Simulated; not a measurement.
## V_Br-H2 (−1) in a 54-atom cell of KBr (Fm-3m)

One charge state (−1) of a complex in KBr (Fm-3m), run in a cell of 54 host atoms with 1 Br taken out and 2 H put in.

Method: plane-wave PAW DFT, PBEsol and r2SCAN; relaxation and single points of a defect supercell at fixed charge in a uniform background.

## (1) Starting point

The cell holds 55 atoms: 27 K, 26 Br and 2 H. Its edges and angles: a = 13.895 Å, b = 13.895 Å, c = 13.895 Å, α = 60.0°, β = 60.0°, γ = 60.0°. It derives from KBr (space group Fm-3m). Nearest the centre at fractional (0.500, 0.500, 0.500): H55 at 1.59 Å, H54 at 1.59 Å, K46 at 3.27 Å, K34 at 3.27 Å, K50 at 3.27 Å, K28 at 3.27 Å, K44 at 3.27 Å, K32 at 3.27 Å. The cell carries charge −1.

The host's dielectric constants go in as inputs: 2.62 for the electrons alone, 5.31 with the ions, from a response run on this crystal (DFPT, PBEsol) at that run's own cell.

The cell's shortest repeat is 13.9 Å.

## (2) Geometry, PBEsol

Random displacements of about 0.05 Å break the site symmetry at the start, so that the relaxation can reach a distorted minimum if there is one. Forces are taken at one point at (¼, ¼, ¼). The cell holds 1 electron more than the neutral one, with a uniform background that keeps it neutral on the whole.

Contents of qm1.relax/input.yaml:

```yaml
crystal:
  lattice:
    - [0.0, 9.82489774, 9.82489774]
    - [9.82489774, 0.0, 9.82489774]
    - [9.82489774, 9.82489774, 0.0]
  atoms:
    - { symbol: K, position: [0.0, 0.0, 0.0] }
    - { symbol: Br, position: [0.16666667, 0.16666667, 0.16666667] }
    - { symbol: K, position: [0.0, 0.0, 0.33333333] }
    - { symbol: Br, position: [0.16666667, 0.16666667, 0.5] }
    - { symbol: K, position: [0.0, 0.0, 0.66666667] }
    - { symbol: Br, position: [0.16666667, 0.16666667, 0.83333333] }
    - { symbol: K, position: [0.0, 0.33333333, 0.0] }
    - { symbol: Br, position: [0.16666667, 0.5, 0.16666667] }
    - { symbol: K, position: [0.0, 0.33333333, 0.33333333] }
    - { symbol: Br, position: [0.16666667, 0.5, 0.5] }
    - { symbol: K, position: [0.0, 0.33333333, 0.66666667] }
    - { symbol: Br, position: [0.16666667, 0.5, 0.83333333] }
    - { symbol: K, position: [0.0, 0.66666667, 0.0] }
    - { symbol: Br, position: [0.16666667, 0.83333333, 0.16666667] }
    - { symbol: K, position: [0.0, 0.66666667, 0.33333333] }
    - { symbol: Br, position: [0.16666667, 0.83333333, 0.5] }
    - { symbol: K, position: [0.0, 0.66666667, 0.66666667] }
    - { symbol: Br, position: [0.16666667, 0.83333333, 0.83333333] }
    - { symbol: K, position: [0.33333333, 0.0, 0.0] }
    - { symbol: Br, position: [0.5, 0.16666667, 0.16666667] }
    - { symbol: K, position: [0.33333333, 0.0, 0.33333333] }
    - { symbol: Br, position: [0.5, 0.16666667, 0.5] }
    - { symbol: K, position: [0.33333333, 0.0, 0.66666667] }
    - { symbol: Br, position: [0.5, 0.16666667, 0.83333333] }
    - { symbol: K, position: [0.33333333, 0.33333333, 0.0] }
    - { symbol: Br, position: [0.5, 0.5, 0.16666667] }
    - { symbol: K, position: [0.33333333, 0.33333333, 0.33333333] }
    - { symbol: K, position: [0.33333333, 0.33333333, 0.66666667] }
    - { symbol: Br, position: [0.5, 0.5, 0.83333333] }
    - { symbol: K, position: [0.33333333, 0.66666667, 0.0] }
    - { symbol: Br, position: [0.5, 0.83333333, 0.16666667] }
    - { symbol: K, position: [0.33333333, 0.66666667, 0.33333333] }
    - { symbol: Br, position: [0.5, 0.83333333, 0.5] }
    - { symbol: K, position: [0.33333333, 0.66666667, 0.66666667] }
    - { symbol: Br, position: [0.5, 0.83333333, 0.83333333] }
    - { symbol: K, position: [0.66666667, 0.0, 0.0] }
    - { symbol: Br, position: [0.83333333, 0.16666667, 0.16666667] }
    - { symbol: K, position: [0.66666667, 0.0, 0.33333333] }
    - { symbol: Br, position: [0.83333333, 0.16666667, 0.5] }
    - { symbol: K, position: [0.66666667, 0.0, 0.66666667] }
    - { symbol: Br, position: [0.83333333, 0.16666667, 0.83333333] }
    - { symbol: K, position: [0.66666667, 0.33333333, 0.0] }
    - { symbol: Br, position: [0.83333333, 0.5, 0.16666667] }
    - { symbol: K, position: [0.66666667, 0.33333333, 0.33333333] }
    - { symbol: Br, position: [0.83333333, 0.5, 0.5] }
    - { symbol: K, position: [0.66666667, 0.33333333, 0.66666667] }
    - { symbol: Br, position: [0.83333333, 0.5, 0.83333333] }
    - { symbol: K, position: [0.66666667, 0.66666667, 0.0] }
    - { symbol: Br, position: [0.83333333, 0.83333333, 0.16666667] }
    - { symbol: K, position: [0.66666667, 0.66666667, 0.33333333] }
    - { symbol: Br, position: [0.83333333, 0.83333333, 0.5] }
    - { symbol: K, position: [0.66666667, 0.66666667, 0.66666667] }
    - { symbol: Br, position: [0.83333333, 0.83333333, 0.83333333] }
    - { symbol: H, position: [0.580666, 0.419334, 0.580666] }
    - { symbol: H, position: [0.580666, 0.580666, 0.419334] }
  host:
    repeats: [3, 3, 3]
    atoms:
      - { symbol: K, position: [0.0, 0.0, 0.0] }
      - { symbol: Br, position: [0.5, 0.5, 0.5] }
total_charge: -1
basis:
  ecutwfc: 420
  xc_grid: 2
hamiltonian:
  xc: pbesol
  pseudopotentials: { kind: paw, paw: { folder: soft_1 }, xc_functional: pbe }
kpoints:
  mp_grid: { grid: [1, 1, 1], shift: [0.25, 0.25, 0.25] }
scf:
  occupations: { method: fixed }
  max_iter: 60
output:
  forces: true
  charged_corrections:
    epsilon: 2.62
    static_epsilon: 5.31
    defect_position: [0.5, 0.5, 0.5]
relax:
  f_tol: 0.02
  max_steps: 80
  random_displacement: { amplitude: 0.05, seed: 2494 }
checkpoint:
  write: "../qm1.relax.run"
  compress: false
  write_wavefunctions: true
  write_every: 100000
```

Command:

```
dft run input.yaml --threads 4 --pin off --max-ram 15073MiB --backend cpu --events-out ev --progress --plain --runs-dir out
```

Numbers of over 12 decimals in the logs are rounded to 6 here.

The log of the run:

```text
[... repeated set-up lines and file paths are left out, and long positions are rounded to six places ...]
Engine: dft, aarch64-unknown-linux-gnu
Pseudopotentials: kind: paw
Pseudopotential: K, paw, valence charge 9, recommended cutoff 420 eV (normal), soft_1/K.paw
Pseudopotential: Br, paw, valence charge 7, recommended cutoff 420 eV (normal), soft_1/Br.paw
Pseudopotential: H, paw, valence charge 1, recommended cutoff 420 eV (normal), soft_1/H.paw
Functional definition: PBEsol
  exchange = pbesol_x
  correlation = pbesol_c
Crystal: 55 atoms, lattice volume = 1896.768 Å³
Basis set: ecut = 420 eV, 37117 PW (Γ), exchange–correlation on 192×192×192 points (8 copies of the dense FFT grid, shifted against one another)
Bands: 269, of which v1, the nominal top of the filled ones, is band 214 counted from 1 (213 counted from 0)
Symmetry: 1 space group operations
k-points: 1
Non-local potential: K, projectors of the file, l = 0: 3, l = 1: 2, l = 2: 2
Non-local potential: Br, projectors of the file, l = 0: 2, l = 1: 2, l = 2: 2
Non-local potential: H, projectors of the file, l = 0: 2, l = 1: 1
PAW form: soft (Blöchl's): semilocal exchange-correlation on the pseudo side does not see the compensation charge
PAW frozen core: K, regenerated for the run's functional, and the local potential with it (the file was generated under x = pbe(κ = 0.804, μ = 0.219515), c = pbe(β = 0.066725))
PAW frozen core: Br, regenerated for the run's functional, and the local potential with it (the file was generated under x = pbe(κ = 0.804, μ = 0.219515), c = pbe(β = 0.066725))
PAW one-centre angular grid: K, 110 points (default); XC on 64 Gauss nodes
PAW one-centre angular grid: Br, 110 points (default); XC on 64 Gauss nodes
PAW one-centre angular grid: H, 110 points (default); XC on 64 Gauss nodes
Initial density: superposition of atomic densities (chi_scale 0.1, normalization cell, long waves kept (reshape's long-wave potential 0.18 eV rms))
Initial wavefunctions: pseudopotential atomic-orbital guess
Functional: x = pbesol(κ = 0.804, μ = 0.123457), c = pbesol(β = 0.046)
SCF iter   1: F=—  HF=-112216.500777 eV  |F-HF|=—  |Δ(HF+E_count)|=         —  Δρ=3.84e-2  dr2=5.63e1  ethr=3.10e-3  ⟨swp⟩=7.0  Hψ=779  notcnv=0  defer=52
preconditioner: auto → Resta (q_TF=auto, 2.129 Å⁻¹)  ε∞=2.4  [insulator: Δε(μ)=3.049 eV  Ē_g=14.141 eV  n_scr=330 (ndim 8)  ℏωp=16.5 eV  f_vac=0.000  ε∞_Penn≈2.4]
SCF iter   2: F=—  HF=-112195.824717 eV  |F-HF|=—  |Δ(HF+E_count)|=    2.07e1  Δρ=1.16e-2  dr2=6.70e0  ethr=3.10e-3  ⟨swp⟩=4.0  Hψ=511  notcnv=0  defer=53
SCF iter   3: F=—  HF=-112193.931201 eV  |F-HF|=—  |Δ(HF+E_count)|=    1.89e0  Δρ=1.40e-2  dr2=1.01e1  ethr=1.57e-3  ⟨swp⟩=4.0  Hψ=601  notcnv=0  defer=53
SCF iter   4: F=—  HF=-112193.904461 eV  |F-HF|=—  |Δ(HF+E_count)|=   2.67e-2  Δρ=5.50e-3  dr2=1.87e0  ethr=1.57e-3  ⟨swp⟩=2.0  Hψ=290  notcnv=0  defer=53
SCF iter   5: F=—  HF=-112193.902206 eV  |F-HF|=—  |Δ(HF+E_count)|=   2.26e-3  Δρ=4.87e-3  dr2=1.54e0  ethr=4.36e-4  ⟨swp⟩=2.0  Hψ=287  notcnv=0  defer=53
SCF iter   6: F=—  HF=-112193.836419 eV  |F-HF|=—  |Δ(HF+E_count)|=   6.58e-2  Δρ=4.14e-3  dr2=1.20e0  ethr=3.59e-4  ⟨swp⟩=2.0  Hψ=223  notcnv=0  defer=53
SCF iter   7: F=—  HF=-112193.711538 eV  |F-HF|=—  |Δ(HF+E_count)|=   1.25e-1  Δρ=3.26e-3  dr2=7.84e-1  ethr=2.81e-4  ⟨swp⟩=2.0  Hψ=290  notcnv=0  defer=53
SCF iter   8: F=—  HF=-112193.599155 eV  |F-HF|=—  |Δ(HF+E_count)|=   1.12e-1  Δρ=2.42e-3  dr2=4.36e-1  ethr=1.83e-4  ⟨swp⟩=2.0  Hψ=223  notcnv=0  defer=53
SCF iter   9: F=—  HF=-112193.597744 eV  |F-HF|=—  |Δ(HF+E_count)|=   1.41e-3  Δρ=1.09e-2  dr2=8.95e0  ethr=1.02e-4  ⟨swp⟩=3.0  Hψ=376  notcnv=0  defer=53  recentre
SCF iter  10: F=—  HF=-112193.570663 eV  |F-HF|=—  |Δ(HF+E_count)|=   2.71e-2  Δρ=2.13e-3  dr2=3.41e-1  ethr=1.02e-4  ⟨swp⟩=3.0  Hψ=310  notcnv=0  defer=53
[...]
SCF iter  54: F=—  HF=-112193.489146 eV  |F-HF|=—  |Δ(HF+E_count)|=   1.62e-3  Δρ=6.98e-4  dr2=3.20e-2  ethr=3.37e-6  ⟨swp⟩=2.0  Hψ=221  notcnv=0  defer=52
SCF iter  55: F=—  HF=-112193.489021 eV  |F-HF|=—  |Δ(HF+E_count)|=   1.25e-4  Δρ=1.93e-4  dr2=3.47e-3  ethr=3.37e-6  ⟨swp⟩=1.0  Hψ=219  notcnv=0  defer=52
SCF iter  56: F=—  HF=-112193.488627 eV  |F-HF|=—  |Δ(HF+E_count)|=   3.94e-4  Δρ=3.11e-4  dr2=8.57e-3  ethr=8.10e-7  ⟨swp⟩=1.0  Hψ=269  notcnv=0  defer=52
SCF iter  57: F=—  HF=-112193.488624 eV  |F-HF|=—  |Δ(HF+E_count)|=   2.42e-6  Δρ=3.10e-4  dr2=8.55e-3  ethr=8.10e-7  ⟨swp⟩=1.0  Hψ=219  notcnv=0  defer=52
SCF iter  58: F=—  HF=-112193.488624 eV  |F-HF|=—  |Δ(HF+E_count)|=   3.25e-7  Δρ=3.26e-4  dr2=9.34e-3  ethr=8.10e-7  ⟨swp⟩=1.0  Hψ=492  notcnv=0
SCF iter  59: F=—  HF=-112193.488507 eV  |F-HF|=—  |Δ(HF+E_count)|=   1.17e-4  Δρ=1.61e-4  dr2=2.23e-3  ethr=8.10e-7  ⟨swp⟩=1.0  Hψ=493  notcnv=0
SCF iter  60: F=—  HF=-112193.488680 eV  |F-HF|=—  |Δ(HF+E_count)|=   1.73e-4  Δρ=4.22e-4  dr2=1.34e-2  ethr=5.21e-7  ⟨swp⟩=1.0  Hψ=493  notcnv=0  recentre
Error: did not converge after 60 iterations: dr2 = 1.34e-2 (threshold 1.00e-5), under the density mixer `msr1`, which `scf.mixing.algorithm: auto` chose by the deck's other keys (type `scf.mixing.algorithm: msr1` to keep it); [...]
```

The job ended after 75 s (4 threads of Arm Neoverse V1, shared host; peak memory 2.6 GiB).

In the SCF lines HF is the Harris–Foulkes energy and dr2 the Hartree energy of the density residual, in eV; the loop may stop once dr2 is under the threshold and the program's other checks hold. Hψ counts applications of the Hamiltonian.

Residual by cycle:

cycle, log10 residual and a bar from the least value:
```
        1        1.8 ##############################
        6        0.1 ##################
       12       -1.0 ###########
       17       -0.7 #############
       22        0.9 ########################
       28       -1.1 #########
       33       -1.1 #########
       39       -1.2 #########
       44       -1.3 #########
       49       -1.3 ########
       55       -2.5 
       60       -1.9 ####
```

The run stopped without converging, so none of its numbers is a property of the system.

After 60 cycles the residual stands at 0.013, against 0.077 at cycle 31 and a least value of 0.0022. The cap of 60 cycles in the input ended the loop.

The program's message: “Error: did not converge after 60 iterations: dr2 = 1.34e-2 (threshold 1.00e-5), under the density mixer `msr1`, which `scf.mixing.algorithm: auto` chose by the deck's other keys (type `scf.mixing.algo …”

## (3) Relaxing the atoms

Random displacements of about 0.05 Å break the site symmetry at the start, so that the relaxation can reach a distorted minimum if there is one. Forces are taken at one point at (¼, ¼, ¼). The cell holds 1 electron more than the neutral one, with a uniform background that keeps it neutral on the whole.

The mend: a small smearing, so that levels that cross can share an electron.

qm1.relax_smeared/input.yaml, as its differences from qm1.relax/input.yaml of step 2:

```diff
@@ -76,3 +76,3 @@
 scf:
-  occupations: { method: fixed }
+  occupations: { method: fermi_dirac, width: 0.01 }
   max_iter: 60
@@ -89,3 +89,3 @@
 checkpoint:
-  write: "../qm1.relax.run"
+  write: "../qm1.relax_smeared.run"
   compress: false
```

The log of the run:

```text
[...]
Crystal: 55 atoms, lattice volume = 1896.768 Å³
Basis set: ecut = 420 eV, 37117 PW (Γ), exchange–correlation on 192×192×192 points (8 copies of the dense FFT grid, shifted against one another)
Bands: 269, of which v1, the nominal top of the filled ones, is band 214 counted from 1 (213 counted from 0)
Symmetry: 1 space group operations
k-points: 1
[...]
SCF iter   1: F=—  HF=-112216.504240 eV  |F-HF|=—  |Δ(HF+E_count)|=         —  Δρ=3.84e-2  dr2=5.64e1  ethr=3.10e-3  ⟨swp⟩=8.0  Hψ=1214  notcnv=0  defer=22
[...]
SCF iter  19: F=-112193.496456 eV  HF=-112193.496462 eV  |F-HF|=5.61e-6  |Δ(HF+E_count)|=   8.04e-6  Δρ=9.41e-6  dr2=6.39e-6  ethr=2.34e-9  ⟨swp⟩=2.0  Hψ=684  notcnv=0
SCF 1 converged in 19 iterations: F = -112193.496456 eV  dr2 = 6.39e-6
[...]
relax step   1: F+E_penalty+E_count = -112193.49645611 eV  Δ(F+E_penalty+E_count) = +0.000e0 eV  max|allowed force component| = 4.163e0 eV/Å  Δτ_max = 0.0000 Å  (19 SCF iters, dr2 threshold 1.00e-5 eV, accepted)
[... the SCF cycles and remarks between the steps are left out from here to the last step ...]
relax step   2: F+E_penalty+E_count = -112195.31636976 eV  Δ(F+E_penalty+E_count) = -1.820e0 eV  max|allowed force component| = 1.467e0 eV/Å  Δτ_max = 0.1943 Å  (7 SCF iters, dr2 threshold 1.00e-4 eV, accepted)
relax step   3: F+E_penalty+E_count = -112196.13679582 eV  Δ(F+E_penalty+E_count) = -8.204e-1 eV  max|allowed force component| = 1.014e0 eV/Å  Δτ_max = 0.1976 Å  (5 SCF iters, dr2 threshold 1.00e-4 eV, accepted)
relax step   4: F+E_penalty+E_count = -112196.73781760 eV  Δ(F+E_penalty+E_count) = -6.010e-1 eV  max|allowed force component| = 8.245e-1 eV/Å  Δτ_max = 0.1951 Å  (4 SCF iters, dr2 threshold 1.00e-4 eV, accepted)
relax step   5: F+E_penalty+E_count = -112197.20019608 eV  Δ(F+E_penalty+E_count) = -4.624e-1 eV  max|allowed force component| = 5.532e-1 eV/Å  Δτ_max = 0.1949 Å  (4 SCF iters, dr2 threshold 1.00e-4 eV, accepted)
relax step   6: F+E_penalty+E_count = -112197.49904219 eV  Δ(F+E_penalty+E_count) = -2.988e-1 eV  max|allowed force component| = 3.114e-1 eV/Å  Δτ_max = 0.1948 Å  (4 SCF iters, dr2 threshold 1.00e-4 eV, accepted)
relax step   7: F+E_penalty+E_count = -112197.64845153 eV  Δ(F+E_penalty+E_count) = -1.494e-1 eV  max|allowed force component| = 2.656e-1 eV/Å  Δτ_max = 0.2000 Å  (5 SCF iters, dr2 threshold 3.07e-5 eV, accepted)
relax step   8: F+E_penalty+E_count = -112197.76614103 eV  Δ(F+E_penalty+E_count) = -1.177e-1 eV  max|allowed force component| = 1.348e-1 eV/Å  Δτ_max = 0.1950 Å  (5 SCF iters, dr2 threshold 2.24e-5 eV, accepted)
relax step   9: F+E_penalty+E_count = -112197.82271880 eV  Δ(F+E_penalty+E_count) = -5.658e-2 eV  max|allowed force component| = 2.444e-2 eV/Å  Δτ_max = 0.1895 Å  (6 SCF iters, dr2 threshold 4.67e-6 eV, accepted)
SCF iter   1: F=—  HF=-112197.829759 eV  |F-HF|=—  |Δ(HF+E_count)|=         —  Δρ=6.16e-4  dr2=1.12e-2  ethr=3.26e-5  ⟨swp⟩=6.0  Hψ=630  notcnv=0  defer=46
[...]
SCF iter   6: F=-112197.825559 eV  HF=-112197.825559 eV  |F-HF|=2.87e-9  |Δ(HF+E_count)|=   3.39e-7  Δρ=9.01e-7  dr2=2.09e-8  ethr=2.34e-11  ⟨swp⟩=4.0  Hψ=865  notcnv=0
SCF 10 converged in 6 iterations: F = -112197.825559 eV  dr2 = 2.09e-8
relax step  10: F+E_penalty+E_count = -112197.82555920 eV  Δ(F+E_penalty+E_count) = -2.840e-3 eV  max|allowed force component| = 5.851e-3 eV/Å  Δτ_max = 0.0244 Å  (6 SCF iters, accepted)
NSCF: frozen V_eff on 1 k-points
the band table was solved once a step of the walk had ended and its energy, with any forces and stress, was formed, with the checks that follow a solve (1261 applications of the Hamiltonian). They found nothing against the state; [...]
SCF converged after 6 iterations
Free energy (F): -112197.825559 eV
[...]
Internal energy: -112197.825559 eV  (E = F + TS)
E sigma→0 (E₀):  -112197.825559 eV
Fermi energy:    4.554070 eV
[...]
--- Forces (eV/Å), atoms counted from 1 ---
  atom   1  K      0.00042433    -0.00014985    -0.00005459
  atom   2  Br     0.00148006    -0.00063077    -0.00139817
  [... 25 atoms left out ...]
  atom  28  K      0.00015020     0.00518183     0.00087518
  [... 3 atoms left out ...]
  atom  32  K     -0.00065629     0.00059770     0.00452188
  [... 1 atom left out ...]
  atom  34  K     -0.00191152    -0.00109730    -0.00048192
  [... 8 atoms left out ...]
  atom  43  Br     0.00119693     0.00076151    -0.00092098
  atom  44  K      0.00176975    -0.00089054    -0.00048836
  atom  45  Br     0.00012145     0.00015038    -0.00002481
  atom  46  K      0.00034865    -0.00121994    -0.00494372
  [... 3 atoms left out ...]
  atom  50  K     -0.00030357    -0.00461390    -0.00238232
  [... 3 atoms left out ...]
  atom  54  H      0.00227826    -0.00156178     0.00159982
  atom  55  H     -0.00180425    -0.00027850    -0.00084961
  max |Σ_I F_I| component: 3.75e-6 eV/Å
--- Charged-cell corrections in eV (Makov–Payne, q = -1.000 e, ε = 5.310) ---
  F (periodic)     = -112197.825559  (uncorrected; the corrections below are reported, never added to it)
  E_corr1          = +0.316370  (monopole, q²α_M/2εL)
  F Makov-Payne    = -112197.509189  (F + E_corr1; no measured alignment; for a localised charge, not one spread in a band: unchecked)
  no potential alignment in this run, which stands beside a crystal: run the host's input off dft write-host-input, and read the two finished runs by dft place-levels (neither reads a slab, a wire or a sheet, whose cell leaves a vacuum)
--- Band table (eV) ---
[...]
--- Relaxed structure (10 steps of the walk, 10 accepted, 0 SCFs on fresh bases) ---
  F+E_penalty+E_count = -112197.82555920 eV   max|allowed force component| = 5.851e-3 eV/Å
  atoms:
    - { symbol: K, position: [0.003377, -0.000366, -0.000382] }
    - { symbol: Br, position: [0.168402, 0.166884, 0.166901] }
    [... 25 atoms left out ...]
    - { symbol: K, position: [0.340123, 0.321594, 0.677711] }
    [... 3 atoms left out ...]
    - { symbol: K, position: [0.340314, 0.677657, 0.321637] }
    [... 1 atom left out ...]
    - { symbol: K, position: [0.389112, 0.613657, 0.613988] }
    [... 8 atoms left out ...]
    - { symbol: Br, position: [0.837557, 0.501622, 0.165491] }
    - { symbol: K, position: [0.617570, 0.385606, 0.385485] }
    - { symbol: Br, position: [0.832165, 0.499699, 0.499599] }
    - { symbol: K, position: [0.666252, 0.321483, 0.677896] }
    [... 3 atoms left out ...]
    - { symbol: K, position: [0.666313, 0.677997, 0.321392] }
    [... 3 atoms left out ...]
    - { symbol: H, position: [0.503394, 0.397223, 0.601755] }
    - { symbol: H, position: [0.503208, 0.601933, 0.397813] }
```

Elapsed: 3.2 min, on 4 threads; peak memory 2.9 GiB; 12 min of CPU time.

Relaxation path:

| step | energy less that of the first step (eV) | largest force component (eV/Å) |
| --- | --- | --- |
| 1 | 0.0000 | 4.1629 |
| 2 | -1.8199 | 1.4669 |
| 3 | -2.6403 | 1.0144 |
| 4 | -3.2414 | 0.8245 |
| 5 | -3.7037 | 0.5532 |
| 6 | -4.0026 | 0.3114 |
| 7 | -4.1520 | 0.2656 |
| 8 | -4.2697 | 0.1348 |
| 9 | -4.3263 | 0.0244 |
| 10 | -4.3291 | 0.0059 |

The atoms that moved most (Å, from the sites as typed, ahead of the random displacement, the mean shift of all atoms taken out):

| atom | dx | dy | dz | length |
| --- | --- | --- | --- | --- |
| H54 | -0.003 | -0.551 | -0.976 | 1.120 |
| H55 | 0.004 | -0.971 | -0.551 | 1.117 |
| K44 | 1.033 | 0.031 | 0.032 | 1.034 |
| K34 | -1.032 | 0.032 | 0.028 | 1.033 |
| Br24 | 0.003 | 0.196 | -0.139 | 0.240 |
| Br31 | -0.002 | -0.138 | 0.196 | 0.239 |
| K32 | 0.000 | -0.045 | 0.177 | 0.183 |
| K28 | 0.000 | 0.176 | -0.048 | 0.183 |

The largest force component ends at 0.0059 eV/Å, within the tolerance of 0.02 eV/Å. The energy fell by 4.33 eV, counted from the randomly displaced start.

Neighbours of the ideal centre at the end:

| atom | distance (Å) |
| --- | --- |
| H55 | 1.419 |
| H54 | 1.422 |
| K34 | 2.237 |
| K44 | 2.249 |
| K32 | 3.326 |
| K28 | 3.328 |
| K46 | 3.383 |
| K50 | 3.385 |

Neighbours of the added atoms: H54: K28 2.50, K46 2.50, K44 2.65 Å; H55: K50 2.50, K32 2.50, K34 2.65 Å.

[end of part 1 of 2]

[Logs are printed without paths, hosts, clocks, repeated set-up lines and the standing remarks that a program may print on its own settings, such as how far it seeks lower states.]

[Hosts, paths, dates, database ids (printed as entryN), source tags and the programs' standing remarks are cut or masked in the printed files.]

[A defect's name tells the site on which it was built; relaxed atoms can leave that site.]

[For some hosts the program warned that the k-mesh of the response run may be too coarse for force constants and the static dielectric constant; such warnings are not shown here.]
